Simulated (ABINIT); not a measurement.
**Li2O (Fm-3m): G0W0 in ABINIT against the bands in the self-energy**

Aim: move the bands in the self-energy of a G0W0 run on Li2O (Fm-3m) over a wide range.

Program: ABINIT 10.8.3. Level of theory: LDA and many-body steps on it, plane waves. Results are calculated unless marked as measured.

Report form: the programs' logs are mostly left out.

## Step 1: The structure

Symmetry: Fm-3m, No. 225, cubic system. The conventional cell has a = 4.610 Å, b = 4.610 Å, c = 4.610 Å, α = 90.00°, β = 90.00°, γ = 90.00°. Nearest to Li lie 4 O at 2.00 Å. O has 8 Li at 2.00 Å nearest. Farther neighbours and most contacts between anions are not listed.

The cell and positions come from the Crystallography Open Database and are kept as given unless a step says otherwise.

## Step 2: Screening, 4×4×4 mesh, 79 bands, screening to 217.7 eV

This step: ABINIT 10.8.3; RPA screening on LDA, plane waves, norm-conserving pseudopotentials.

The RPA dielectric matrix is built and inverted for each q.

Input file run.abi:

```
acell 3*1.0 Angstrom
rprim 
  0.000000000000 2.305000000000 2.305000000000
  2.305000000000 0.000000000000 2.305000000000
  2.305000000000 2.305000000000 0.000000000000
ntypat 2
znucl 3 8
natom 3
typat 1 1 2
xred 
  0.250000000000 0.250000000000 0.250000000000
  0.750000000000 0.750000000000 0.750000000000
  0.000000000000 0.000000000000 0.000000000000
pp_dirpath "pseudos"
pseudos "Li.upf, O.upf"
ecut 36
ngkpt 4 4 4
nshiftk 1
shiftk 0 0 0
kptopt 1
chksymbreak 0
istwfk *1
occopt 1
irdwfk 1
optdriver 3
nband 79
ecuteps 8
inclvkb 2
awtr 1
symchi 1
indata_prefix "in"
outdata_prefix "out"
tmpdata_prefix "tmp"
```

Command:

```sh
OMP_NUM_THREADS=1 mpirun -n 4 abinit run.abi > log
```

Wall time 6.6 s (4 MPI ranks of Intel Xeon 6975P-C (Granite Rapids), shared host); peak memory 0.51 GiB; 25 s of CPU time.

This step gave:

* ε∞ with local fields, on this mesh, along the program's q direction: 2.817
* the same without local fields: 3.084
* plasma frequency: 25.99 eV
* plane waves in the screening matrix: 169

Local fields lower ε∞ by 9 %. On a Γ-centred mesh this coarse the value itself is usually too large, while a short band sum pulls it down.

## Step 3: 14 bands

This step: G0W0 on LDA, plane waves, norm-conserving pseudopotentials.

Edit run.abi of step 2 so:

```diff
@@ -24,8 +24,17 @@
 irdwfk 1
-optdriver 3
-nband 79
+optdriver 4
+nband 14
+gwcalctyp 0
+ecutsigx 36
+symsigma 1
+nkptgw 2
+kptgw 
+  0.0000000000 0.0000000000 0.0000000000
+  0.5000000000 0.5000000000 0.0000000000
+bdgw 
+  4 10
+  5 9
 ecuteps 8
-inclvkb 2
-awtr 1
-symchi 1
+irdscr 1
+ppmodel 1
 indata_prefix "in"
```

Elapsed: 2.4 s, on 4 MPI ranks; peak memory 0.13 GiB; 8.4 s of CPU time.

This step gave:

| Item | Value |
| --- | --- |
| G0W0 gap on the points computed | 6.978 eV |
| starting gap on the mesh | 4.840 eV |
| k of the valence top | 0, 0, 0 |
| k of the conduction bottom | 0.5, 0.5, 0 |
| Z at the valence top | 0.793 |
| Z at the conduction bottom | 0.865 |
| least direct G0W0 gap on the computed points | 7.446 eV |

## Step 4: 24 bands

The self-energy is evaluated for the states that the input lists, and the levels follow from it, in one-shot runs by the linearised quasiparticle equation.

Edit run.abi of step 3 so:

```diff
@@ -25,3 +25,3 @@
 optdriver 4
-nband 14
+nband 24
 gwcalctyp 0
```

Run time: 2.7 s. Hardware: 4 MPI ranks; peak memory 0.14 GiB; 9.6 s of CPU time.

This step gave:

```yaml
g0w0_gap_on_the_points_computed: 7.089 eV
starting_gap_on_the_mesh: 4.840 eV
k_of_the_valence_top: 0, 0, 0
k_of_the_conduction_bottom: 0.5, 0.5, 0
z_at_the_valence_top: 0.788
z_at_the_conduction_bottom: 0.86
least_direct_g0w0_gap_on_the_computed_points: 7.591 eV
```

The gap on the mesh goes from 4.84 eV to 7.09 eV, a correction of +2.25 eV.

## Step 5: 48 bands

Edit run.abi of step 4 so:

```diff
@@ -25,3 +25,3 @@
 optdriver 4
-nband 24
+nband 48
 gwcalctyp 0
```

Wall time 3.4 s (4 MPI ranks); peak memory 0.49 GiB; 12 s of CPU time.

Numbers from this step:

```yaml
g0w0_gap_on_the_points_computed: 7.295 eV
starting_gap_on_the_mesh: 4.840 eV
k_of_the_valence_top: 0, 0, 0
k_of_the_conduction_bottom: 0.5, 0.5, 0
least_direct_g0w0_gap_on_the_computed_points: 7.787 eV
```

Against the run before, the gap moves by +0.206 eV.

## Step 6: 79 bands

Edit run.abi of step 5 so:

```diff
@@ -25,3 +25,3 @@
 optdriver 4
-nband 48
+nband 79
 gwcalctyp 0
```

Elapsed: 4.7 s, on 4 MPI ranks; peak memory 0.52 GiB; 18 s of CPU time.

This step gave:

```
G0W0 gap on the points computed              : 7.408 eV
starting gap on the mesh                     : 4.840 eV
k of the valence top                         : 0, 0, 0
k of the conduction bottom                   : 0.5, 0.5, 0
least direct G0W0 gap on the computed points : 7.887 eV
```

Against the run before, the gap moves by +0.113 eV.

## Step 7: Side by side

Times are wall times on 4 MPI ranks of Intel Xeon 6975P-C (Granite Rapids), shared host, good to a factor of about two. A run's time includes the screening step that it read.

```
     run   mesh  bands  screening cutoff (eV)  DFT gap (eV)  gap on the mesh (eV)  direct (eV)  ε∞ used   time
14 bands  4×4×4     14                  217.7         4.840                 6.978        7.446     2.82    9 s
24 bands  4×4×4     24                  217.7         4.840                 7.089        7.591     2.82  9.3 s
48 bands  4×4×4     48                  217.7         4.840                 7.295        7.787     2.82   10 s
79 bands  4×4×4     79                  217.7         4.840                 7.408        7.887     2.82   11 s
```

## Step 8: What came out

* 14 bands: 6.978 eV
* 24 bands: 7.089 eV
* 48 bands: 7.295 eV
* 79 bands: 7.408 eV
* known limits: not at the basis limit; coarse k mesh

What this shows: The setting moved: bands in the self-energy. From 14 bands to 79 bands the gap moves by +0.43 eV. The last step still moves it by +0.113 eV. Bands and screening cutoff are coupled, so a series along one setting does not show full convergence. Bands and cutoff are finite, so the gap is not at the basis limit. The miss can reach some tenths of an eV and take either sign; the mesh is an error of its own. In the G0W0 runs levels were corrected at 2 k points alone, so a gap called «on the mesh» is the least over those, and an edge elsewhere would be missed. The 4×4×4 mesh is coarse for this cell, which bears on the long-range parts of exchange and screening.

[Paths, hosts, dates, memory and timing lines, banners, echoed tables and standing remarks are left out of the program output.]

[Logs are printed without paths, hosts, clocks, repeated set-up lines and the standing remarks that a program may print on its own settings, such as how far it seeks lower states.]

[Runs of the session that timed out or met a known fault of the program may be left out.]

[Hosts, paths, dates, database ids (printed as entryN), source tags and the programs' standing remarks are cut or masked in the printed files.]

[G0W0 gaps are taken among the corrected bands and points alone; a level outside them can change the order at an edge.]

[Where the unnamed code stands beside ABINIT at settings called matched, ABINIT's density can come from a denser mesh and the files from another edition; pairs whose starting gaps differed by over 0.03 eV were left out, so agreement reads better than it is.]
